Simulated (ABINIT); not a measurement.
Two runs on CaHClO (P6_3mc).

```
Ca H Cl O
1.0
     3.86984    0.00000    0.00000
    -1.93492    3.35138    0.00000
     0.00000    0.00000    9.80983
Ca H Cl O
2 2 2 2
Cartesian
  0.0000 2.2343 0.0007
  1.9349 1.1171 4.9056
  0.0000 0.0000 1.6376
  0.0000 0.0000 6.5425
  0.0000 2.2343 3.1064
  1.9349 1.1171 8.0114
  0.0000 0.0000 0.6683
  0.0000 0.0000 5.5732
```

The cell and positions are those that the Materials Project relaxed with its own functionals (PBE, PBE+U or r2SCAN), kept fixed.

The first (ABINIT, G0W0 on LDA, norm-conserving files, 3×3×1 mesh, 178 bands, screening to 130.6 eV, Godby-Needs plasmon pole) moved the gap on the mesh from 5.07 eV to 7.73 eV.

Q: What gap does the second give (ABINIT, evGW on LDA, norm-conserving files, 3×3×1 mesh, 178 bands, screening to 130.6 eV, Godby-Needs plasmon pole, carried to self-consistency)?

8.71 eV, that is +0.98 eV from the first. Updating W too weakens the screening and widens the gap further.

The 3×3×1 mesh is coarse for this cell, which bears on the long-range parts of exchange and screening.

In the updated screening the q = 0 part is built from Kohn-Sham bands under a rigid shift, the other q from the quasiparticle levels.

Measured cost of this study's runs, whether or not they are used above (ABINIT, LDA, CaHClO, 8 atoms, cutoff 36 Ha), on shared hosts:

| run | k-mesh | bands | screening cutoff | frequencies | hardware | runs | wall time |
| --- | --- | --- | --- | --- | --- | --- | --- |
| SCF | 6×6×2 | – | – | – | 8 MPI ranks of Arm Neoverse V2 | 1 | 55 s |
| states at fixed density | 3×3×1 | 194 | – | – | 3 MPI ranks × 2 threads of Arm Neoverse V2 | 1 | 82 s |
| screening | 3×3×1 | 178 | 4.8 Ha | plasmon pole | 8 MPI ranks of Arm Neoverse V2 | 1 | 33 s |
| G0W0 self-energy | 3×3×1 | 178 | 4.8 Ha | plasmon pole | 8 MPI ranks of Arm Neoverse V2 | 1 | 6.8 s |
| screening, one cycle | 3×3×1 | 178 | 4.8 Ha | plasmon pole | 8 MPI ranks of Arm Neoverse V2 | 6 | 9.5 to 24 s each |
| evGW self-energy, one cycle | 3×3×1 | 178 | 4.8 Ha | plasmon pole | 8 MPI ranks of Arm Neoverse V2 | 3 | 48 to 56 s each |

Each time is that of one step. Some steps read the files of earlier runs, which need not all be listed here.

[Paths, hosts, dates, memory and timing lines, banners, echoed tables and standing remarks are left out of the program output.]

[Logs are printed without paths, hosts, clocks, repeated set-up lines and the standing remarks that a program may print on its own settings, such as how far it seeks lower states.]

[Runs of the session that timed out or met a known fault of the program may be left out.]

[Hosts, paths, dates, database ids (printed as entryN), source tags and the programs' standing remarks are cut or masked in the printed files.]

[G0W0 gaps are taken among the corrected bands and points alone; a level outside them can change the order at an edge.]

[Where the unnamed code stands beside ABINIT at settings called matched, ABINIT's density can come from a denser mesh and the files from another edition; pairs whose starting gaps differed by over 0.03 eV were left out, so agreement reads better than it is.]
